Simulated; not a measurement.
**Bands by layer and vacuum level of the (001) face of GeAs (8-atom slab)**

Aim: the bands that angle-resolved photoemission would see on the (001) face of GeAs (8-atom slab), and the vacuum level.

Main program and level: unnamed code; DFT, LDA, plane-wave PAW, default files, scalar-relativistic.

### 1. Starting point

The structure is tetragonal, space group I4mm (No. 107). The conventional cell has a = 3.715 Å, b = 3.715 Å, c = 5.832 Å, α = 90.00°, β = 90.00°, γ = 90.00°. As has 5 Ge at 2.41 to 2.67 Å nearest. Nearest to Ge lie 5 As at 2.41 to 2.67 Å. Farther neighbours are not listed.

### 2. The crystal that the slab is cut from

The crystal itself, as given and without relaxation, is the reference for what the surface changes.

input.yaml reads:

```yaml
crystal:
  lattice:
    - [-1.8575, 1.8575, 2.916]
    - [1.8575, -1.8575, 2.916]
    - [1.8575, 1.8575, -2.916]
  atoms:
    - { symbol: As, position: [0.414, 0.414, 0.0] }
    - { symbol: Ge, position: [0.0, 0.0, 0.0] }
kpoints:
  mp_grid: { grid: [16, 16, 16] }
scf:
  occupations: { method: fermi_dirac, width: 0.05 }
  n_extra_bands: 12
hamiltonian:
  xc: lda
  pseudopotentials: { kind: paw }
output:
  forces: true
  stress: true
  dos:
    projected: true
    de: 0.05
    e_range: [-30, 12]
    nscf_kmesh: { grid: [20, 20, 20] }
```

Command:

```
$ dft run input.yaml --threads 4 --pin off --max-ram 14336MiB --backend cpu --events-out ev --progress --plain --runs-dir out
```

Numbers of over 12 decimals in the logs are rounded to 6 here.

The program printed:

```text
scf.n_extra_bands = 12 over 15 filled bands (N_el = 29.0): the run solves 27 bands
Engine: dft, aarch64-unknown-linux-gnu
Pseudopotentials: kind: paw
Pseudopotential: As, paw, valence charge 15, recommended cutoff 420 eV (normal), As.paw
Pseudopotential: Ge, paw, valence charge 14, recommended cutoff 420 eV (normal), Ge.paw
Functional definition: SPW92
  exchange = slater_x
  correlation = pw_c
Crystal: 2 atoms, lattice volume = 40.244 Å³
Basis set: ecut = 420 eV, 797 PW (Γ)
Bands: 27, of which v1, the nominal top of the filled ones, is band 15 counted from 1 (14 counted from 0)
Symmetry: 8 space group operations
Space group: I4mm (ITA 107), of the structure as read, at distance tolerance 3.4e-5 Å
k-points: 349 of 4096 (time reversal used)
Non-local potential: As, projectors of the file, l = 0: 2, l = 1: 2, l = 2: 3, l = 3: 1
Non-local potential: Ge, projectors of the file, l = 0: 2, l = 1: 2, l = 2: 3, l = 3: 1
PAW form: soft (Blöchl's): semilocal exchange-correlation on the pseudo side does not see the compensation charge
PAW frozen core: As, regenerated for the run's functional, and the local potential with it (the file was generated under x = pbe(κ = 0.804, μ = 0.219515), c = pbe(β = 0.066725))
PAW frozen core: Ge, regenerated for the run's functional, and the local potential with it (the file was generated under x = pbe(κ = 0.804, μ = 0.219515), c = pbe(β = 0.066725))
PAW one-centre angular grid: As, 590 points (default); XC on 64 Gauss nodes
PAW one-centre angular grid: Ge, 590 points (default); XC on 64 Gauss nodes
Initial density: superposition of atomic densities (neutral atoms: chi_scale 0, normalization atom), corrected by the library's trained network
Initial wavefunctions: pseudopotential atomic-orbital guess
Functional: x = slater, c = lda
SCF iter   1: F=—  HF=-8989.311080 eV  |F-HF|=—  |Δ(HF+E_count)|=         —  Δρ=4.61e-3  dr2=4.35e-3  ethr=1.77e-3  ⟨swp⟩=5.6  Hψ=42446  notcnv=0  defer=510
preconditioner: auto → Kerker (q_TF=auto, 2.583 Å⁻¹)  [metal: Δε(μ)=0.031 eV  Ē_g=27.335 eV  σ=0.050 eV  W_gap=0.15  n_scr=14 (ndim 8)  ℏωp=25.5 eV  f_vac=0.000  D(μ)=0.68/eV (n_scr^D=0)]
SCF iter   2: F=—  HF=-8989.309113 eV  |F-HF|=—  |Δ(HF+E_count)|=   1.97e-3  Δρ=2.73e-3  dr2=1.78e-3  ethr=1.50e-5  ⟨swp⟩=1.5  Hψ=13844  notcnv=0  defer=1312
SCF iter   3: F=—  HF=-8989.308566 eV  |F-HF|=—  |Δ(HF+E_count)|=   5.46e-4  Δρ=4.92e-4  dr2=1.10e-4  ethr=6.13e-6  ⟨swp⟩=2.0  Hψ=10221  notcnv=0  defer=1312
SCF iter   4: F=—  HF=-8989.308529 eV  |F-HF|=—  |Δ(HF+E_count)|=   3.75e-5  Δρ=1.10e-4  dr2=4.78e-6  ethr=3.78e-7  ⟨swp⟩=2.0  Hψ=10515  notcnv=0  defer=1312
SCF iter   5: F=—  HF=-8989.308522 eV  |F-HF|=—  |Δ(HF+E_count)|=   6.71e-6  Δρ=8.87e-5  dr2=2.17e-6  ethr=1.65e-8  ⟨swp⟩=2.0  Hψ=12270  notcnv=0  defer=1312
SCF iter   6: F=—  HF=-8989.308521 eV  |F-HF|=—  |Δ(HF+E_count)|=   1.09e-6  Δρ=2.99e-5  dr2=3.10e-7  ethr=7.48e-9  ⟨swp⟩=2.9  Hψ=13751  notcnv=0  defer=1312
SCF iter   7: F=-8989.308521 eV  HF=-8989.308521 eV  |F-HF|=2.60e-8  |Δ(HF+E_count)|=   1.18e-7  Δρ=6.61e-6  dr2=1.45e-8  ethr=3.45e-10  ⟨swp⟩=8.5  Hψ=45294  notcnv=0
SCF 1 converged in 7 iterations: F = -8989.308521 eV  dr2 = 1.45e-8
  greatest PAW one-centre occupation: 0.999 electrons in one spin orbital (limit 2), on the As atom at site 0 (counted from 0), in its partial waves of l = 2
NSCF: frozen V_eff on 641 k-points
SCF converged after 7 iterations
Free energy (F): -8989.308521 eV
Harris-Foulkes:  -8989.308521 eV  (|F-HF|=2.60e-8)
Internal energy: -8989.303020 eV  (E = F + TS)
E sigma→0 (E₀):  -8989.305771 eV
Entropy (-TS):   -0.005500 eV (-2.750 meV/atom)
Fermi energy:    10.245896 eV
--- Per-component energies (eV) ---
  E_band       = -358.492085
  E_kinetic    = 215.340149
  E_local      = -3877.710675  (includes V_loc(G=0)·N_el)
  E_nonlocal   = -245.487998
  E_hartree    = 1890.468284
  E_xc         = -154.677219
  E_vxc        = -145.296158  (∫ρ·V_xc dr)
  E_paw        = -3692.935858  (= ΣΔE_a)
  E_vpaw       = -86.276385  (= ΣTr[D̂ρ^β])
  E_aug_tail   = 0.000263  (compensation charges beyond the density's cutoff)
  E_ewald      = -3128.283523
  E_core_change = 3.983556  (= ΣΔE_core)
  E_smearing   = -0.005500  (= −TS)
  E_closure    = 0.000000  (closes the sum)
  Σ components = -8989.308521   (vs F -8989.308521, Δ=0.00e0)
--- Forces (eV/Å), atoms counted from 1 ---
  atom   1  As     0.00000000     0.00000000     0.56574600
  atom   2  Ge    -0.00000000    -0.00000000    -0.56574631
  max |Σ_I F_I| component: 3.03e-7 eV/Å
--- Stress (GPa, compression-positive) ---
       -4.269952       0.000000      -0.000000
        0.000000      -4.269952       0.000000
       -0.000000       0.000000       3.216818
  P = ⅓ Tr σ = -1.7744 GPa (-17.744 kbar)
--- Band table (eV; the first three rows and the last of 349) ---
  k-point 0: bands = [... 11 lower, 7.6078, 9.3579, 9.3579, 9.3925, 14.2911, 14.6236, 14.6236, 16.4314, ... 8 higher]
  k-point 1: bands = [... 11 lower, 6.9921, 9.1752, 9.2104, 10.1309, 14.2589, 14.4736, 14.5195, 16.7783, ... 8 higher]
  k-point 2: bands = [... 11 lower, 6.0526, 8.7181, 8.7623, 11.4670, 13.4571, 14.0920, 14.6160, 17.6033, ... 8 higher]
  k-point 348: bands = [... 11 lower, 2.0131, 6.7487, 7.2522, 7.2522, 13.5375, 18.5830, 18.5830, 19.9802, ... 8 higher]
```

It took 20 s on 4 threads of Arm Neoverse V2, shared host; peak memory 0.65 GiB; 80 s of CPU time.

In the SCF lines HF is the Harris–Foulkes energy and dr2 the Hartree energy of the density residual, in eV; the loop may stop once dr2 is under the threshold and the program's other checks hold. Hψ counts applications of the Hamiltonian.

Numbers from this step:

* free energy: -8989.3085 eV
* energy at zero smearing: -8989.3058 eV
* smearing term TS: 0.005500 eV
* Fermi energy: 10.25 eV
* symmetry operations: 8
* pressure: -1.774 GPa
* zero of energy: Fermi level
* share of occupied states in no projected shell: 0.0028 of the occupied states in the window
* DOS at the Fermi level: 0.5527 states/eV/cell

The spectra weight each projected shell by its atomic cross section (Dirac–Hartree–Slater) and angular factor, for unpolarised light with the analyser at 90° from the beam. Broadening, on top of any smearing of the DOS itself: a Gaussian of 0.1 eV and a Lorentzian of 0.05 eV plus 0.03 times the binding energy (full widths), Fermi edge at 20 K. Curves are cut 10 eV under the photon energy, above any shell that the free atom's threshold puts out of reach, or at the lower edge of the window: 11.2 eV at 21.2 eV, 26.2 eV at 40.8 eV, 26.2 eV at 60 eV, 26.2 eV at 1486.7 eV and 26.2 eV at 5950 eV. Dipole terms alone, which is rough above 3 keV; no background, satellites or final-state effects.

How the area divides among the shells (%):

```csv
shell,21.2 eV,40.8 eV,60 eV,1486.7 eV,5950 eV
As 4s,0.1,6.7,4.3,7.2,30.7
As 4p,72.9,14.4,2.3,7.8,13.2
Ge 4s,0.0,6.1,3.6,5.6,23.4
Ge 4p,26.9,6.3,1.1,3.8,6.1
Ge 3d,0.0,66.5,88.7,75.7,26.6
```

At the Fermi level the DOS is 0.55 states/eV a cell, and on the broadened curves As 4p holds 42 % of the total there.

### 3. Relaxing the atoms

System of this step: GeAs. The cell holds 8 atoms: 4 Ge and 4 As. Cell: a = 3.715 Å, b = 3.715 Å, c = 23.250 Å, α = 90.0°, β = 90.0°, γ = 90.0°. It derives from GeAs. How the cell was made: stoichiometric; faces unlike. Regions: L1, 1 atom (1 Ge); L2, 1 atom (1 As); L3, 1 atom (1 Ge); rest, 5 atoms (3 As and 2 Ge). Vacuum lies along c.

The cut or typed positions aren't at rest, and spectra shift with geometry, so the relaxation comes first. 4 atoms are held to stand for the bulk. A dipole correction cancels the field between unlike faces.

input.yaml reads:

```yaml
crystal:
  lattice:
    - [3.715, 0.0, 0.0]
    - [0.0, 3.715, 0.0]
    - [0.0, 0.0, 23.249552]
  atoms:
    - { symbol: Ge, position: [1.0, 1.0, 0.69891893] }
    - { symbol: As, position: [0.5, 0.5, 0.677346385] }
    - { symbol: Ge, position: [0.5, 0.5, 0.573497158] }
    - { symbol: As, position: [1.0, 1.0, 0.551924613] }
    - { symbol: Ge, position: [1.0, 1.0, 0.448075387] }
    - { symbol: As, position: [0.5, 0.5, 0.426502842] }
    - { symbol: Ge, position: [0.5, 0.5, 0.322653615] }
    - { symbol: As, position: [1.0, 1.0, 0.30108107] }
kpoints:
  mp_grid: { grid: [8, 8, 1] }
scf:
  occupations: { method: fermi_dirac, width: 0.05 }
  n_extra_bands: 8
hamiltonian:
  xc: lda
  pseudopotentials: { kind: paw }
output:
  forces: true
  write_potential: true
  volumetric_format: []
efield:
  axis: 3
  dipole_correction: true
relax:
  f_tol: 0.03
  max_steps: 45
  constraints: [{ sites: [4, 5, 6, 7] }]
```

The program printed:

```text
[...]
Crystal: 8 atoms, lattice volume = 320.872 Å³
Basis set: ecut = 420 eV, 6293 PW (Γ)
Bands: 66, of which v1, the nominal top of the filled ones, is band 58 counted from 1 (57 counted from 0)
Symmetry: 8 space group operations
[...]
k-points: 15 of 64
[...]
SCF iter   1: F=—  HF=-35955.484901 eV  |F-HF|=—  |Δ(HF+E_count)|=         —  Δρ=3.87e-3  dr2=6.45e-2  ethr=1.77e-3  p=0.063 e·Å  D=3.53e-2 V/Å  ΔV_dip=-0.82 eV  dr2_dipole=1.05e-2  V_vac-E_F(+/−)=4.69/5.51 eV  ⟨swp⟩=7.1  Hψ=3708  notcnv=0  defer=4
efield: sawtooth ramp at fractional position 0.9500 (placed from the atoms, in the widest stretch of the axis that holds none; the zero of the levels goes with the place), width 0.1000; the density the first Hamiltonian is built on has a dipole p = 0.063 e·Å; the dipole correction subtracts the counter field D = 3.53e-2 V/Å, which shifts the + side's vacuum level by -0.82 eV against the − side's; the planar-averaged density in the ramp window peaks in size at 3.6e-5 e/Å³
[...]
SCF iter   2: F=—  HF=-35955.468337 eV  |F-HF|=—  |Δ(HF+E_count)|=   1.66e-2  Δρ=9.57e-4  dr2=2.18e-2  ethr=5.56e-5  p=0.067 e·Å  D=3.78e-2 V/Å  ΔV_dip=-0.88 eV  dr2_dipole=8.49e-3  V_vac-E_F(+/−)=4.61/5.49 eV  ⟨swp⟩=3.4  Hψ=2207  notcnv=0  defer=19
[...]
SCF iter   6: F=-35955.466279 eV  HF=-35955.466288 eV  |F-HF|=9.15e-6  |Δ(HF+E_count)|=   5.45e-6  Δρ=2.76e-5  dr2=8.50e-6  ethr=1.94e-8  p=0.070 e·Å  D=3.96e-2 V/Å  ΔV_dip=-0.92 eV  dr2_dipole=3.11e-6  V_vac-E_F(+/−)=4.54/5.47 eV  ⟨swp⟩=11.1  Hψ=9579  notcnv=0
SCF 1 converged in 6 iterations: F = -35955.466279 eV  dr2 = 8.50e-6
[...]
relax step   1: F+E_penalty+E_count = -35955.46627919 eV  Δ(F+E_penalty+E_count) = +0.000e0 eV  max|allowed force component| = 7.547e-1 eV/Å  Δτ_max = 0.0000 Å  (6 SCF iters, dr2 threshold 2.25e-5 eV, accepted)
[...]
iter 1 solved again at ethr=3.46e-5 eV; its pass at ethr=3.10e-3 eV (dr2=4.02e-2 eV) is discarded
SCF iter   1: F=—  HF=-35955.535986 eV  |F-HF|=—  |Δ(HF+E_count)|=         —  Δρ=3.32e-3  dr2=4.41e-2  ethr=3.46e-5  p=0.070 e·Å  D=3.96e-2 V/Å  ΔV_dip=-0.92 eV  dr2_dipole=6.52e-4  V_vac-E_F(+/−)=4.55/5.47 eV  ⟨swp⟩=2.5  Hψ=3764  notcnv=0  defer=18
efield: sawtooth ramp at fractional position 0.9500 (handed on by an earlier solve), width 0.1000; the density the first Hamiltonian is built on has a dipole p = 0.070 e·Å; the dipole correction subtracts the counter field D = 3.96e-2 V/Å, which shifts the + side's vacuum level by -0.92 eV against the − side's; the planar-averaged density in the ramp window peaks in size at 1.8e-5 e/Å³
[...]
SCF iter   2: F=—  HF=-35955.531298 eV  |F-HF|=—  |Δ(HF+E_count)|=   4.69e-3  Δρ=1.48e-3  dr2=1.59e-2  ethr=3.46e-5  p=0.073 e·Å  D=4.12e-2 V/Å  ΔV_dip=-0.96 eV  dr2_dipole=4.66e-4  V_vac-E_F(+/−)=4.51/5.46 eV  ⟨swp⟩=2.3  Hψ=1605  notcnv=0  defer=18
[...]
SCF iter   5: F=-35955.527359 eV  HF=-35955.527364 eV  |F-HF|=5.81e-6  |Δ(HF+E_count)|=   9.91e-6  Δρ=3.42e-5  dr2=4.57e-6  ethr=3.07e-8  p=0.071 e·Å  D=4.01e-2 V/Å  ΔV_dip=-0.93 eV  dr2_dipole=2.06e-7  V_vac-E_F(+/−)=4.53/5.47 eV  ⟨swp⟩=11.8  Hψ=9770  notcnv=0
SCF 2 converged in 5 iterations: F = -35955.527359 eV  dr2 = 4.57e-6
relax step   2: F+E_penalty+E_count = -35955.52735865 eV  Δ(F+E_penalty+E_count) = -6.108e-2 eV  max|allowed force component| = 3.810e-1 eV/Å  Δτ_max = 0.1729 Å  (5 SCF iters, dr2 threshold 3.56e-5 eV, accepted)
SCF iter   1: F=—  HF=-35955.609889 eV  |F-HF|=—  |Δ(HF+E_count)|=         —  Δρ=2.78e-3  dr2=8.00e-2  ethr=1.43e-4  p=0.071 e·Å  D=4.01e-2 V/Å  ΔV_dip=-0.93 eV  dr2_dipole=2.74e-2  V_vac-E_F(+/−)=4.54/5.47 eV  ⟨swp⟩=5.3  Hψ=2615  notcnv=0  defer=19
[...]
SCF iter   6: F=-35955.597834 eV  HF=-35955.597842 eV  |F-HF|=7.73e-6  |Δ(HF+E_count)|=   2.66e-7  Δρ=2.00e-5  dr2=7.91e-6  ethr=7.82e-9  p=0.080 e·Å  D=4.51e-2 V/Å  ΔV_dip=-1.05 eV  dr2_dipole=1.22e-6  V_vac-E_F(+/−)=4.41/5.46 eV  ⟨swp⟩=9.9  Hψ=8079  notcnv=0
SCF 3 converged in 6 iterations: F = -35955.597834 eV  dr2 = 7.91e-6
relax step   3: F+E_penalty+E_count = -35955.59783432 eV  Δ(F+E_penalty+E_count) = -7.048e-2 eV  max|allowed force component| = 5.678e-1 eV/Å  Δτ_max = 0.1596 Å  (6 SCF iters, dr2 threshold 9.07e-6 eV, accepted)
[...]
relax step   4: F+E_penalty+E_count = -35955.74054620 eV  Δ(F+E_penalty+E_count) = -1.427e-1 eV  max|allowed force component| = 6.439e-1 eV/Å  Δτ_max = 0.1949 Å  (5 SCF iters, dr2 threshold 8.22e-5 eV, accepted)
[...]
relax step   5: F+E_penalty+E_count = -35955.82825864 eV  Δ(F+E_penalty+E_count) = -8.771e-2 eV  max|allowed force component| = 3.961e-1 eV/Å  Δτ_max = 0.1998 Å  (5 SCF iters, dr2 threshold 1.00e-4 eV, accepted)
[...]
relax step   6: F+E_penalty+E_count = -35955.85955428 eV  Δ(F+E_penalty+E_count) = -3.130e-2 eV  max|allowed force component| = 1.338e-1 eV/Å  Δτ_max = 0.1234 Å  (5 SCF iters, dr2 threshold 5.94e-5 eV, accepted)
[...]
relax step   7: F+E_penalty+E_count = -35955.86295314 eV  Δ(F+E_penalty+E_count) = -3.399e-3 eV  max|allowed force component| = 1.833e-2 eV/Å  Δτ_max = 0.0613 Å  (5 SCF iters, dr2 threshold 2.04e-6 eV, accepted)
[...]
SCF iter   4: F=-35955.862955 eV  HF=-35955.862955 eV  |F-HF|=7.08e-9  |Δ(HF+E_count)|=   3.51e-9  Δρ=6.30e-7  dr2=5.90e-9  ethr=8.62e-11  p=0.070 e·Å  D=3.96e-2 V/Å  ΔV_dip=-0.92 eV  dr2_dipole=1.34e-9  V_vac-E_F(+/−)=4.53/5.46 eV  ⟨swp⟩=8.9  Hψ=6302  notcnv=0
SCF 8 converged in 4 iterations: F = -35955.862955 eV  dr2 = 5.90e-9
relax step   8: F+E_penalty+E_count = -35955.86295472 eV  Δ(F+E_penalty+E_count) = -1.582e-6 eV  max|allowed force component| = 1.821e-2 eV/Å  Δτ_max = 0.0000 Å  (4 SCF iters, accepted)
NSCF: frozen V_eff on 15 k-points
the search or the solves at the SCF's close seem to have found levels that the self-consistency loop had missed (the run counts 1). By its estimate they hold under 1e-12 electrons; where the run keeps them, the occupations were computed again with them
WARN: The output density's exchange-correlation potential varies sharply where the density is thin. Do not read a vacuum level from v_tot or v_xc, or from such a field of the output density. On a cell that repeats whose density bears no net charge and no dipole along the vacuum's axis use v_es (v_loc + v_h of the components); under efield.dipole_correction with no amplitude use v_es + v_field, which holds any externa [...]
SCF converged after 4 iterations
Free energy (F): -35955.862955 eV
[...]
Internal energy: -35955.825055 eV  (E = F + TS)
E sigma→0 (E₀):  -35955.844005 eV
Entropy (-TS):   -0.037899 eV (-4.737 meV/atom)
Fermi energy:    2.646633 eV
Dipole field:    D = 0.039681 V/Å  (p = 0.070364 e·Å, saw-weighted, corrected)
Work function:   Φ+ = 4.5344 eV   Φ− = 5.4569 eV
Levels:          The Fermi level and band energies are counted from a zero that moves with the ramp; work functions are not
[...]
--- Forces (eV/Å), atoms counted from 1 ---
  atom   1  Ge    -0.00000000     0.00000000     0.01051552
  atom   2  As     0.00000000     0.00000000     0.00892395
  atom   3  Ge     0.00000000     0.00000000    -0.01820524
  atom   4  As    -0.00000000     0.00000000     0.00865003
  atom   5  Ge    -0.00000000     0.00000000    -0.58136293
  atom   6  As    -0.00000000     0.00000000     0.85895688
  atom   7  Ge     0.00000000     0.00000000    -0.29376250
  atom   8  As     0.00000000     0.00000000     0.00626690
  max |Σ_I F_I| component: 1.74e-5 eV/Å
--- Band table (eV; the first three rows and the last of 15) ---
  k-point 0: bands = [... 54 lower, 1.0664, 1.0664, 1.5562, 1.5562, 1.7345, 2.6722, 5.0659, 5.4863, ... 4 higher]
  k-point 1: bands = [... 54 lower, 1.2369, 1.4330, 1.7257, 2.0923, 2.4417, 2.8153, 4.8853, 5.1838, ... 4 higher]
  k-point 2: bands = [... 54 lower, 1.7317, 1.9829, 2.2145, 2.5089, 3.2533, 3.7494, 4.1359, 5.0912, ... 4 higher]
  k-point 14: bands = [... 54 lower, -1.3675, -1.3675, 0.2629, 0.5409, 1.7109, 2.6755, 4.7542, 5.3536, ... 4 higher]
--- Relaxed structure (8 steps of the walk, 8 accepted, 0 SCFs on fresh bases) ---
  F+E_penalty+E_count = -35955.86295472 eV   max|allowed force component| = 1.821e-2 eV/Å
  atoms:
    - { symbol: Ge, position: [1.0, 1.0, 0.668456] }
    - { symbol: As, position: [0.5, 0.5, 0.680755] }
    - { symbol: Ge, position: [0.5, 0.5, 0.571735] }
    - { symbol: As, position: [1.0, 1.0, 0.557401] }
    - { symbol: Ge, position: [1.0, 1.0, 0.448075387] }
    - { symbol: As, position: [0.5, 0.5, 0.426502842] }
    - { symbol: Ge, position: [0.5, 0.5, 0.322653615] }
    - { symbol: As, position: [1.0, 1.0, 0.30108107] }
```

The job ended after 48 s (4 threads; peak memory 0.82 GiB; 3.1 min of CPU time).

The steps of the relaxation:

```csv
step,energy less that of the first step (eV),largest force component (eV/Å)
1,0.0000,0.7547
2,-0.0611,0.3810
3,-0.1316,0.5678
4,-0.2743,0.6439
5,-0.3620,0.3961
6,-0.3933,0.1338
7,-0.3967,0.0183
8,-0.3967,0.0182
```

The run keeps the 8 symmetry operations that it works with, so distortions that break them were not tested.

The atoms that moved most (Å):

```csv
atom,dx,dy,dz,length
Ge1,0.000,0.000,-0.708,0.708
As4,0.000,0.000,0.127,0.127
As2,0.000,0.000,0.079,0.079
Ge3,0.000,0.000,-0.041,0.041
```

Final coordinates:

```cif
data_structure
_symmetry_space_group_name_H-M 'P 1'
_symmetry_Int_Tables_number 1
_cell_length_a 3.7150
_cell_length_b 3.7150
_cell_length_c 23.2496
_cell_angle_alpha 90.000
_cell_angle_beta 90.000
_cell_angle_gamma 90.000
_cell_volume 320.87
loop_
_atom_site_label
_atom_site_type_symbol
_atom_site_fract_x
_atom_site_fract_y
_atom_site_fract_z
_atom_site_occupancy
Ge1 Ge 0.00000 0.00000 0.66846 1
As2 As 0.50000 0.50000 0.68076 1
Ge3 Ge 0.50000 0.50000 0.57173 1
As4 As 0.00000 0.00000 0.55740 1
Ge5 Ge 0.00000 0.00000 0.44808 1
As6 As 0.50000 0.50000 0.42650 1
Ge7 Ge 0.50000 0.50000 0.32265 1
As8 As 0.00000 0.00000 0.30108 1
```

Numbers from this step:

* free energy: -35955.8630 eV
* energy at zero smearing: -35955.8440 eV
* smearing term TS: 0.03790 eV
* Fermi energy: 2.647 eV
* work function, upper face: 4.535 eV
* work function, lower face: 5.456 eV

Moves this large partly reflect the lattice, which isn't this functional's own: the parent crystal stands at -1.8 GPa.

[end of part 1 of 3]

[Logs are printed without paths, hosts, clocks, repeated set-up lines and the standing remarks that a program may print on its own settings, such as how far it seeks lower states.]

[Hosts, paths, dates, database ids (printed as entryN), source tags and the programs' standing remarks are cut or masked in the printed files.]

[Maps of the electrostatic potential energy from the program leave out the sawtooth potential of an applied field or a dipole correction, so their vacuum need not be flat; work functions include it.]
